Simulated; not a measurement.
**The interstitial Na_i (void) in GaN (P6_3mc) at charge +1**

How does the lattice of GaN (P6_3mc) respond to Na_i (void) at charge +1, and which states lie at the filling edge? The model is a cell of 72 host atoms with 1 Na put in.

Main program and level: unnamed code; plane-wave PAW DFT, r2SCAN; relaxation and single points of a defect supercell at fixed charge in a uniform background.

**1. The structure**

The cell holds 73 atoms: 36 Ga, 36 N and 1 Na. Cell: a = 9.550 Å, b = 9.550 Å, c = 10.368 Å, α = 90.0°, β = 90.0°, γ = 120.0°. It derives from GaN (space group P6_3mc). Nearest the centre at fractional (0.667, 0.667, 0.094): Na73 at 0.00 Å, N68 at 2.08 Å, Ga70 at 2.08 Å, N60 at 2.08 Å, Ga62 at 2.08 Å, N36 at 2.08 Å, Ga38 at 2.08 Å, N71 at 2.45 Å. The cell carries charge +1.

Coordinates:

```xyz
73
Lattice="9.5498 0.0000 0.0000 -4.7749 8.2704 0.0000 0.0000 0.0000 10.3677" Properties=species:S:1:pos:R:3 pbc="T T T"
Ga    1.5916    0.9189    2.5873
Ga    0.0000    1.8379    5.1792
N     1.5916    0.9189    4.5405
N     0.0000    1.8379    1.9486
Ga    1.5916    0.9189    7.7711
Ga    0.0000    1.8379   10.3630
N     1.5916    0.9189    9.7243
N     0.0000    1.8379    7.1324
Ga    0.0000    3.6757    2.5873
Ga   -1.5916    4.5947    5.1792
N     0.0000    3.6757    4.5405
N    -1.5916    4.5947    1.9486
Ga    0.0000    3.6757    7.7711
Ga   -1.5916    4.5947   10.3630
N     0.0000    3.6757    9.7243
N    -1.5916    4.5947    7.1324
Ga   -1.5916    6.4325    2.5873
Ga   -3.1833    7.3515    5.1792
N    -1.5916    6.4325    4.5405
N    -3.1833    7.3515    1.9486
Ga   -1.5916    6.4325    7.7711
Ga   -3.1833    7.3515   10.3630
N    -1.5916    6.4325    9.7243
N    -3.1833    7.3515    7.1324
Ga    4.7749    0.9189    2.5873
Ga    3.1833    1.8379    5.1792
N     4.7749    0.9189    4.5405
N     3.1833    1.8379    1.9486
Ga    4.7749    0.9189    7.7711
Ga    3.1833    1.8379   10.3630
N     4.7749    0.9189    9.7243
N     3.1833    1.8379    7.1324
Ga    3.1833    3.6757    2.5873
Ga    1.5916    4.5947    5.1792
N     3.1833    3.6757    4.5405
N     1.5916    4.5947    1.9486
Ga    3.1833    3.6757    7.7711
Ga    1.5916    4.5947   10.3630
N     3.1833    3.6757    9.7243
N     1.5916    4.5947    7.1324
Ga    1.5916    6.4325    2.5873
Ga    0.0000    7.3515    5.1792
N     1.5916    6.4325    4.5405
N     0.0000    7.3515    1.9486
Ga    1.5916    6.4325    7.7711
Ga    0.0000    7.3515   10.3630
N     1.5916    6.4325    9.7243
N     0.0000    7.3515    7.1324
Ga    7.9582    0.9189    2.5873
Ga    6.3665    1.8379    5.1792
N     7.9582    0.9189    4.5405
N     6.3665    1.8379    1.9486
Ga    7.9582    0.9189    7.7711
Ga    6.3665    1.8379   10.3630
N     7.9582    0.9189    9.7243
N     6.3665    1.8379    7.1324
Ga    6.3665    3.6757    2.5873
Ga    4.7749    4.5947    5.1792
N     6.3665    3.6757    4.5405
N     4.7749    4.5947    1.9486
Ga    6.3665    3.6757    7.7711
Ga    4.7749    4.5947   10.3630
N     6.3665    3.6757    9.7243
N     4.7749    4.5947    7.1324
Ga    4.7749    6.4325    2.5873
Ga    3.1833    7.3515    5.1792
N     4.7749    6.4325    4.5405
N     3.1833    7.3515    1.9486
Ga    4.7749    6.4325    7.7711
Ga    3.1833    7.3515   10.3630
N     4.7749    6.4325    9.7243
N     3.1833    7.3515    7.1324
Na    3.1833    5.5136    0.9720
```

The host's dielectric constants go in as inputs: (5.83, 5.83, 6.02) for the electrons alone, (10.10, 10.10, 11.19) with the ions, computed on the host (DFPT, PBEsol, on the r2SCAN cell), and a cell off the functional's own equilibrium shifts the ionic part.

The cell's shortest repeat is 9.5 Å.

**2. Relaxation, r2SCAN**

Random displacements of about 0.05 Å break the site symmetry at the start, so that the relaxation can reach a distorted minimum if there is one. Forces are taken at one point at (¼, ¼, ¼). The cell holds 1 electron fewer than the neutral one, with a uniform background that keeps it neutral on the whole.

The input, qp1.relax/input.yaml:

```yaml
crystal:
  lattice:
    - [9.54981763, 0.0, 0.0]
    - [-4.77490882, 8.27038467, 0.0]
    - [0.0, 0.0, 10.36766323]
  atoms:
    - { symbol: Ga, position: [0.22222222, 0.11111111, 0.24955312] }
    - { symbol: Ga, position: [0.11111111, 0.22222222, 0.49955312] }
    - { symbol: "N", position: [0.22222222, 0.11111111, 0.43794688] }
    - { symbol: "N", position: [0.11111111, 0.22222222, 0.18794688] }
    - { symbol: Ga, position: [0.22222222, 0.11111111, 0.74955312] }
    - { symbol: Ga, position: [0.11111111, 0.22222222, 0.99955312] }
    - { symbol: "N", position: [0.22222222, 0.11111111, 0.93794688] }
    - { symbol: "N", position: [0.11111111, 0.22222222, 0.68794688] }
    - { symbol: Ga, position: [0.22222222, 0.44444444, 0.24955312] }
    - { symbol: Ga, position: [0.11111111, 0.55555556, 0.49955312] }
    - { symbol: "N", position: [0.22222222, 0.44444444, 0.43794688] }
    - { symbol: "N", position: [0.11111111, 0.55555556, 0.18794688] }
    - { symbol: Ga, position: [0.22222222, 0.44444444, 0.74955312] }
    - { symbol: Ga, position: [0.11111111, 0.55555556, 0.99955312] }
    - { symbol: "N", position: [0.22222222, 0.44444444, 0.93794688] }
    - { symbol: "N", position: [0.11111111, 0.55555556, 0.68794688] }
    - { symbol: Ga, position: [0.22222222, 0.77777778, 0.24955312] }
    - { symbol: Ga, position: [0.11111111, 0.88888889, 0.49955312] }
    - { symbol: "N", position: [0.22222222, 0.77777778, 0.43794688] }
    - { symbol: "N", position: [0.11111111, 0.88888889, 0.18794688] }
    - { symbol: Ga, position: [0.22222222, 0.77777778, 0.74955312] }
    - { symbol: Ga, position: [0.11111111, 0.88888889, 0.99955312] }
    - { symbol: "N", position: [0.22222222, 0.77777778, 0.93794688] }
    - { symbol: "N", position: [0.11111111, 0.88888889, 0.68794688] }
    - { symbol: Ga, position: [0.55555556, 0.11111111, 0.24955312] }
    - { symbol: Ga, position: [0.44444444, 0.22222222, 0.49955312] }
    - { symbol: "N", position: [0.55555556, 0.11111111, 0.43794688] }
    - { symbol: "N", position: [0.44444444, 0.22222222, 0.18794688] }
    - { symbol: Ga, position: [0.55555556, 0.11111111, 0.74955312] }
    - { symbol: Ga, position: [0.44444444, 0.22222222, 0.99955312] }
    - { symbol: "N", position: [0.55555556, 0.11111111, 0.93794688] }
    - { symbol: "N", position: [0.44444444, 0.22222222, 0.68794688] }
    - { symbol: Ga, position: [0.55555556, 0.44444444, 0.24955312] }
    - { symbol: Ga, position: [0.44444444, 0.55555556, 0.49955312] }
    - { symbol: "N", position: [0.55555556, 0.44444444, 0.43794688] }
    - { symbol: "N", position: [0.44444444, 0.55555556, 0.18794688] }
    - { symbol: Ga, position: [0.55555556, 0.44444444, 0.74955312] }
    - { symbol: Ga, position: [0.44444444, 0.55555556, 0.99955312] }
    - { symbol: "N", position: [0.55555556, 0.44444444, 0.93794688] }
    - { symbol: "N", position: [0.44444444, 0.55555556, 0.68794688] }
    - { symbol: Ga, position: [0.55555556, 0.77777778, 0.24955312] }
    - { symbol: Ga, position: [0.44444444, 0.88888889, 0.49955312] }
    - { symbol: "N", position: [0.55555556, 0.77777778, 0.43794688] }
    - { symbol: "N", position: [0.44444444, 0.88888889, 0.18794688] }
    - { symbol: Ga, position: [0.55555556, 0.77777778, 0.74955312] }
    - { symbol: Ga, position: [0.44444444, 0.88888889, 0.99955312] }
    - { symbol: "N", position: [0.55555556, 0.77777778, 0.93794688] }
    - { symbol: "N", position: [0.44444444, 0.88888889, 0.68794688] }
    - { symbol: Ga, position: [0.88888889, 0.11111111, 0.24955312] }
    - { symbol: Ga, position: [0.77777778, 0.22222222, 0.49955312] }
    - { symbol: "N", position: [0.88888889, 0.11111111, 0.43794688] }
    - { symbol: "N", position: [0.77777778, 0.22222222, 0.18794688] }
    - { symbol: Ga, position: [0.88888889, 0.11111111, 0.74955312] }
    - { symbol: Ga, position: [0.77777778, 0.22222222, 0.99955312] }
    - { symbol: "N", position: [0.88888889, 0.11111111, 0.93794688] }
    - { symbol: "N", position: [0.77777778, 0.22222222, 0.68794688] }
    - { symbol: Ga, position: [0.88888889, 0.44444444, 0.24955312] }
    - { symbol: Ga, position: [0.77777778, 0.55555556, 0.49955312] }
    - { symbol: "N", position: [0.88888889, 0.44444444, 0.43794688] }
    - { symbol: "N", position: [0.77777778, 0.55555556, 0.18794688] }
    - { symbol: Ga, position: [0.88888889, 0.44444444, 0.74955312] }
    - { symbol: Ga, position: [0.77777778, 0.55555556, 0.99955312] }
    - { symbol: "N", position: [0.88888889, 0.44444444, 0.93794688] }
    - { symbol: "N", position: [0.77777778, 0.55555556, 0.68794688] }
    - { symbol: Ga, position: [0.88888889, 0.77777778, 0.24955312] }
    - { symbol: Ga, position: [0.77777778, 0.88888889, 0.49955312] }
    - { symbol: "N", position: [0.88888889, 0.77777778, 0.43794688] }
    - { symbol: "N", position: [0.77777778, 0.88888889, 0.18794688] }
    - { symbol: Ga, position: [0.88888889, 0.77777778, 0.74955312] }
    - { symbol: Ga, position: [0.77777778, 0.88888889, 0.99955312] }
    - { symbol: "N", position: [0.88888889, 0.77777778, 0.93794688] }
    - { symbol: "N", position: [0.77777778, 0.88888889, 0.68794688] }
    - { symbol: Na, position: [0.666667, 0.666667, 0.09375] }
  host:
    repeats: [3, 3, 2]
    atoms:
      - { symbol: Ga, position: [0.66666667, 0.33333333, 0.49910624] }
      - { symbol: Ga, position: [0.33333333, 0.66666667, 0.99910624] }
      - { symbol: "N", position: [0.66666667, 0.33333333, 0.87589376] }
      - { symbol: "N", position: [0.33333333, 0.66666667, 0.37589376] }
total_charge: 1
basis:
  ecutwfc: 500
  xc_grid: 2
hamiltonian:
  xc: r2scan
  pseudopotentials: { kind: paw, paw: { folder: soft_1 } }
kpoints:
  mp_grid: { grid: [1, 1, 1], shift: [0.25, 0.25, 0.25] }
scf:
  occupations: { method: fixed }
  max_iter: 80
output:
  forces: true
  charged_corrections:
    epsilon: [5.83, 5.83, 6.02]
    static_epsilon: [10.1, 10.1, 11.19]
    defect_position: [0.666667, 0.666667, 0.09375]
relax:
  f_tol: 0.02
  max_steps: 80
  random_displacement: { amplitude: 0.05, seed: 496 }
checkpoint:
  write: "../qp1.relax.run"
  compress: false
  write_wavefunctions: true
  write_every: 100000
```

Launch:

```sh
dft run input.yaml --threads 4 --pin off --max-ram 15073MiB --backend cpu --events-out ev --progress --plain --runs-dir out
```

Numbers of over 12 decimals in the logs are rounded to 6 here.

Output:

```text
[... repeated set-up lines and file paths are left out, and long positions are rounded to six places ...]
Engine: dft, aarch64-unknown-linux-gnu
Pseudopotentials: kind: paw
Pseudopotential: Ga, paw, valence charge 13, recommended cutoff 500 eV (meta_gga), soft_1/Ga.paw
Pseudopotential: N, paw, valence charge 5, recommended cutoff 500 eV (meta_gga), soft_1/N.paw
Pseudopotential: Na, paw, valence charge 9, recommended cutoff 500 eV (meta_gga), soft_1/Na.paw
Functional definition: r2SCAN
  parameter k0 = 0.174
  parameter k1 = 0.065
  parameter a1 = 4.9479
  exchange = r2scan_x(k0 = k0, k1 = k1, a1 = a1)
  correlation = r2scan_c
Crystal: 73 atoms, lattice volume = 818.845 Å³
Basis set: ecut = 500 eV, 20899 PW (Γ), exchange–correlation on 144×144×160 points (8 copies of the dense FFT grid, shifted against one another)
Bands: 401, of which v1, the nominal top of the filled ones, is band 328 counted from 1 (327 counted from 0)
Symmetry: 1 space group operations
k-points: 1
Non-local potential: Ga, projectors of the file, l = 0: 2, l = 1: 2, l = 2: 3, l = 3: 1
Non-local potential: N, projectors of the file, l = 0: 2, l = 1: 2, l = 2: 1
Non-local potential: Na, projectors of the file, l = 0: 3, l = 1: 2, l = 2: 1
PAW form: soft (Blöchl's): semilocal exchange-correlation on the pseudo side does not see the compensation charge
PAW frozen core: Ga, regenerated for the run's functional (the file was generated under x = pbe(κ = 0.804, μ = 0.219515), c = pbe(β = 0.066725))
PAW frozen core: N, regenerated for the run's functional (the file was generated under x = pbe(κ = 0.804, μ = 0.219515), c = pbe(β = 0.066725))
PAW frozen core: Na, regenerated for the run's functional (the file was generated under x = pbe(κ = 0.804, μ = 0.219515), c = pbe(β = 0.066725))
PAW one-centre angular grid: Ga, 590 points (default); XC on 160 Gauss nodes
PAW one-centre angular grid: N, 302 points (default); XC on 160 Gauss nodes
PAW one-centre angular grid: Na, 302 points (default); XC on 317 of its mesh's 2451 points in the sphere
Initial density: superposition of atomic densities (chi_scale 0.1, normalization cell, long waves kept (reshape's long-wave potential 0.27 eV rms))
Initial wavefunctions: pseudopotential atomic-orbital guess
Functional: x = r2scan, c = r2scan; τ floored in thin density (d = 2e-4 eV/Å³)
SCF iter   1: F=—  HF=-151864.375357 eV  |F-HF|=—  |Δ(HF+E_count)|=         —  Δρ=1.20e-1  dr2=9.27e1  dr2_τ=1.00e1  ethr=3.10e-3  ⟨swp⟩=4.0  Hψ=1069  notcnv=0  defer=69
preconditioner: auto → Resta (q_TF=auto, 2.629 Å⁻¹)  ε∞=4.3  [insulator: Δε(μ)=4.052 eV  Ē_g=18.195 eV  n_scr=236 (ndim 8)  ℏωp=33.2 eV  f_vac=0.000  ε∞_Penn≈4.3]
SCF iter   2: F=—  HF=-151844.184337 eV  |F-HF|=—  |Δ(HF+E_count)|=    2.02e1  Δρ=5.31e-2  dr2=1.41e1  dr2_τ=1.27e0  ethr=3.10e-3  ⟨swp⟩=3.0  Hψ=773  notcnv=0  defer=71
SCF iter   3: F=—  HF=-151844.874570 eV  |F-HF|=—  |Δ(HF+E_count)|=   6.90e-1  Δρ=1.77e-2  dr2=2.10e0  dr2_τ=1.51e-1  ethr=2.16e-3  ⟨swp⟩=4.0  Hψ=669  notcnv=0  defer=70
SCF iter   4: F=—  HF=-151844.732058 eV  |F-HF|=—  |Δ(HF+E_count)|=   1.43e-1  Δρ=4.09e-3  dr2=8.91e-2  dr2_τ=5.65e-3  ethr=3.21e-4  ⟨swp⟩=3.0  Hψ=765  notcnv=0  defer=70
SCF iter   5: F=—  HF=-151844.784341 eV  |F-HF|=—  |Δ(HF+E_count)|=   5.23e-2  Δρ=1.85e-3  dr2=2.57e-2  dr2_τ=3.32e-3  ethr=1.36e-5  ⟨swp⟩=3.0  Hψ=664  notcnv=0  defer=71
SCF iter   6: F=—  HF=-151844.777107 eV  |F-HF|=—  |Δ(HF+E_count)|=   7.23e-3  Δρ=3.69e-4  dr2=1.15e-3  dr2_τ=5.59e-5  ethr=3.92e-6  ⟨swp⟩=3.0  Hψ=664  notcnv=0  defer=71
SCF iter   7: F=—  HF=-151844.777587 eV  |F-HF|=—  |Δ(HF+E_count)|=   4.81e-4  Δρ=1.30e-4  dr2=9.17e-5  dr2_τ=7.54e-6  ethr=1.75e-7  ⟨swp⟩=2.0  Hψ=729  notcnv=0  defer=71
SCF iter   8: F=—  HF=-151844.777660 eV  |F-HF|=—  |Δ(HF+E_count)|=   7.27e-5  Δρ=6.10e-5  dr2=2.85e-5  dr2_τ=2.35e-6  ethr=1.52e-9  ⟨swp⟩=4.0  Hψ=1385  notcnv=0
SCF iter   9: F=-151844.777666 eV  HF=-151844.777666 eV  |F-HF|=7.33e-7  |Δ(HF+E_count)|=   6.42e-6  Δρ=1.95e-5  dr2=2.59e-6  dr2_τ=2.43e-7  ethr=1.52e-9  ⟨swp⟩=4.0  Hψ=1334  notcnv=0
SCF 1 converged in 9 iterations: F = -151844.777666 eV  dr2 = 2.59e-6
  greatest PAW one-centre occupation: 1.002 electrons in one spin orbital (limit 2), on the Na atom at site 72 (counted from 0), in its partial waves of l = 0
relax step   1: F+E_penalty+E_count = -151844.77766572 eV  Δ(F+E_penalty+E_count) = +0.000e0 eV  max|allowed force component| = 4.351e0 eV/Å  Δτ_max = 0.0000 Å  (9 SCF iters, dr2 threshold 1.00e-5 eV, accepted)
[... the SCF cycles and remarks between the steps are left out from here to the last step ...]
relax step   2: F+E_penalty+E_count = -151847.57864779 eV  Δ(F+E_penalty+E_count) = -2.801e0 eV  max|allowed force component| = 1.549e0 eV/Å  Δτ_max = 0.1530 Å  (7 SCF iters, dr2 threshold 1.00e-4 eV, accepted)
relax step   3: F+E_penalty+E_count = -151848.21060581 eV  Δ(F+E_penalty+E_count) = -6.320e-1 eV  max|allowed force component| = 1.694e-1 eV/Å  Δτ_max = 0.0825 Å  (6 SCF iters, dr2 threshold 1.00e-4 eV, accepted)
relax step   4: F+E_penalty+E_count = -151848.21448094 eV  Δ(F+E_penalty+E_count) = -3.875e-3 eV  max|allowed force component| = 7.291e-2 eV/Å  Δτ_max = 0.0305 Å  (6 SCF iters, dr2 threshold 1.79e-6 eV, accepted)
SCF iter   1: F=—  HF=-151848.213129 eV  |F-HF|=—  |Δ(HF+E_count)|=         —  Δρ=1.01e-3  dr2=2.82e-3  dr2_τ=6.23e-3  ethr=4.46e-6  ⟨swp⟩=5.0  Hψ=909  notcnv=0  defer=71
SCF iter   2: F=—  HF=-151848.215868 eV  |F-HF|=—  |Δ(HF+E_count)|=   2.74e-3  Δρ=5.20e-4  dr2=7.08e-4  dr2_τ=2.08e-5  ethr=4.30e-7  ⟨swp⟩=2.0  Hψ=768  notcnv=0  defer=71
SCF iter   3: F=—  HF=-151848.215916 eV  |F-HF|=—  |Δ(HF+E_count)|=   4.81e-5  Δρ=7.10e-5  dr2=4.10e-5  dr2_τ=4.98e-6  ethr=1.08e-7  ⟨swp⟩=2.0  Hψ=661  notcnv=0  defer=68
SCF iter   4: F=—  HF=-151848.216430 eV  |F-HF|=—  |Δ(HF+E_count)|=   5.14e-4  Δρ=3.62e-5  dr2=9.31e-6  dr2_τ=1.56e-6  ethr=6.25e-9  ⟨swp⟩=2.0  Hψ=662  notcnv=0  defer=67
SCF iter   5: F=—  HF=-151848.216430 eV  |F-HF|=—  |Δ(HF+E_count)|=   5.07e-7  Δρ=1.07e-5  dr2=1.01e-6  dr2_τ=3.76e-8  ethr=1.42e-9  ⟨swp⟩=2.0  Hψ=658  notcnv=0  defer=67
SCF iter   6: F=-151848.216430 eV  HF=-151848.216430 eV  |F-HF|=7.70e-8  |Δ(HF+E_count)|=   9.64e-8  Δρ=3.72e-6  dr2=9.73e-8  dr2_τ=9.12e-9  ethr=1.52e-11  ⟨swp⟩=2.0  Hψ=1394  notcnv=0
SCF 5 converged in 6 iterations: F = -151848.216430 eV  dr2 = 9.73e-8
relax step   5: F+E_penalty+E_count = -151848.21642954 eV  Δ(F+E_penalty+E_count) = -1.949e-3 eV  max|allowed force component| = 1.345e-2 eV/Å  Δτ_max = 0.0097 Å  (6 SCF iters, accepted)
NSCF: frozen V_eff on 1 k-points
the band table was solved once a step of the walk had ended and its energy, with any forces and stress, was formed, with the checks that follow a solve (1668 applications of the Hamiltonian). They found nothing against the state; [...]
iter 1 solved again at ethr=1.48e-11 eV; its pass at ethr=3.10e-3 eV (dr2=9.71e-8 eV) is discarded
SCF iter   1: F=—  HF=-151848.216430 eV  |F-HF|=—  |Δ(HF+E_count)|=         —  Δρ=3.72e-6  dr2=9.73e-8  dr2_τ=9.12e-9  ethr=1.48e-11  ⟨swp⟩=1.0  Hψ=1116  notcnv=0
SCF iter   2: F=-151848.216430 eV  HF=-151848.216430 eV  |F-HF|=1.16e-8  |Δ(HF+E_count)|=   1.19e-8  Δρ=1.79e-6  dr2=2.46e-8  dr2_τ=1.53e-9  ethr=1.48e-11  ⟨swp⟩=4.0  Hψ=1088  notcnv=0
SCF 6 converged in 2 iterations: F = -151848.216430 eV  dr2 = 2.46e-8
NSCF: frozen V_eff on 1 k-points
the band table was solved once a step of the walk had ended and its energy, with any forces and stress, was formed, with the checks that follow a solve (1129 applications of the Hamiltonian). They found nothing against the state; [...]
SCF converged after 2 iterations
Free energy (F): -151848.216430 eV
Harris-Foulkes:  -151848.216430 eV  (|F-HF|=1.16e-8)
Internal energy: -151848.216430 eV  (E = F + TS)
E sigma→0 (E₀):  -151848.216430 eV
Fermi energy:    9.306935 eV
--- Per-component energies (eV) ---
  E_band       = -616.539781
  E_kinetic    = 8770.368992
  E_local      = -51876.671551  (includes V_loc(G=0)·N_el)
  E_nonlocal   = -1629.458543
  E_hartree    = 32656.480488
  E_xc         = -4202.984253
  E_vxc        = -5088.210211  (∫ρ·V_xc dr)
  E_paw        = -77386.532025  (= ΣΔE_a)
  E_vpaw       = -16383.725957  (= ΣTr[D̂ρ^β])
  E_aug_tail   = 0.000855  (compensation charges beyond the density's cutoff)
  E_vtau       = 278.198108  (kinetic-family band-sum trace: ∫τ·v_τ [+ j·A + Jᵃ·Aᵃ] dr)
  E_ewald      = -58154.819441
  E_core_change = -24.600952  (= ΣΔE_core)
  E_smearing   = -0.000000  (= −TS)
  E_closure    = -0.000000  (closes the sum)
  E_deformation_potential = 18.373122  (in the stress; not in F)
  Σ components = -151848.216430   (vs F -151848.216430, Δ=0.00e0)
--- Forces (eV/Å), atoms counted from 1 ---
  atom   1  Ga    -0.00206167    -0.00285983    -0.00031977
  atom   2  Ga     0.00123486    -0.00187192    -0.00173300
  [... 33 atoms left out ...]
  atom  36  N     -0.00222685     0.00299990    -0.00051772
  [... 1 atom left out ...]
  atom  38  Ga     0.00400758    -0.00192964     0.00032073
  [... 2 atoms left out ...]
  atom  41  Ga    -0.00327389     0.00382959     0.00367643
  [... 18 atoms left out ...]
  atom  60  N     -0.00193133    -0.00440460    -0.00241694
  [... 1 atom left out ...]
  atom  62  Ga     0.00079669    -0.00135229    -0.00257786
  [... 2 atoms left out ...]
  atom  65  Ga    -0.00279804    -0.00353552    -0.00013927
  [... 2 atoms left out ...]
  atom  68  N      0.00023563     0.00353761     0.00036773
  [... 1 atom left out ...]
  atom  70  Ga     0.00069584    -0.00118061    -0.00347368
  atom  71  N     -0.00069684     0.00160153     0.00011282
  [... 1 atom left out ...]
  atom  73  Na    -0.00197724    -0.00486228    -0.00289982
  max |Σ_I F_I| component: 5.94e-3 eV/Å
--- Charged-cell corrections in eV (Makov–Payne, q = +1.000 e, ε = [10.100, 10.100, 11.190]) ---
  F (periodic)     = -151848.216430  (uncorrected; the corrections below are reported, never added to it)
  E_corr1          = +0.209877  (monopole, q²α_M/2ε̄L, of the cell on which ε is isotropic)
  F Makov-Payne    = -151848.006553  (F + E_corr1; no measured alignment; for a localised charge, not one spread in a band: unchecked)
  no potential alignment in this run, which stands beside a crystal: run the host's input off dft write-host-input, and read the two finished runs by dft place-levels (neither reads a slab, a wire or a sheet, whose cell leaves a vacuum)
--- Band table (eV) ---
  k-point 0: bands = ["-43.8231", "-14.4360", "-14.4354", "-14.3704", [... 393 left out ...] "18.7496", "18.9395", "19.0138", "19.1295"]
--- Relaxed structure (5 steps of the walk, 5 accepted, 0 SCFs on fresh bases) ---
  F+E_penalty+E_count = -151848.21642954 eV   max|allowed force component| = 1.345e-2 eV/Å
  atoms:
    - { symbol: Ga, position: [0.222186, 0.111116, 0.250633] }
    - { symbol: Ga, position: [0.110934, 0.222212, 0.498853] }
    [... 33 atoms left out ...]
    - { symbol: N, position: [0.440241, 0.553417, 0.188294] }
    [... 1 atom left out ...]
    - { symbol: Ga, position: [0.423115, 0.545408, 0.990654] }
    [... 2 atoms left out ...]
    - { symbol: Ga, position: [0.551424, 0.781656, 0.255727] }
    [... 18 atoms left out ...]
    - { symbol: N, position: [0.779482, 0.553745, 0.188163] }
    [... 1 atom left out ...]
    - { symbol: Ga, position: [0.787557, 0.545449, 0.990428] }
    [... 2 atoms left out ...]
    - { symbol: Ga, position: [0.896923, 0.781893, 0.255720] }
    [... 2 atoms left out ...]
    - { symbol: N, position: [0.779664, 0.892869, 0.188298] }
    [... 1 atom left out ...]
    - { symbol: Ga, position: [0.787776, 0.910021, 0.990688] }
    - { symbol: N, position: [0.886377, 0.776992, 0.940073] }
    [... 1 atom left out ...]
    - { symbol: Na, position: [0.666378, 0.666806, 0.091301] }
```

Run time: 2.7 min. Hardware: 4 threads of Arm Neoverse V2, shared host; peak memory 2.8 GiB.

[end of part 1 of 2]

[Logs are printed without paths, hosts, clocks, repeated set-up lines and the standing remarks that a program may print on its own settings, such as how far it seeks lower states.]

[Hosts, paths, dates, database ids (printed as entryN), source tags and the programs' standing remarks are cut or masked in the printed files.]

[A defect's name tells the site on which it was built; relaxed atoms can leave that site.]

[For some hosts the program warned that the k-mesh of the response run may be too coarse for force constants and the static dielectric constant; such warnings are not shown here.]
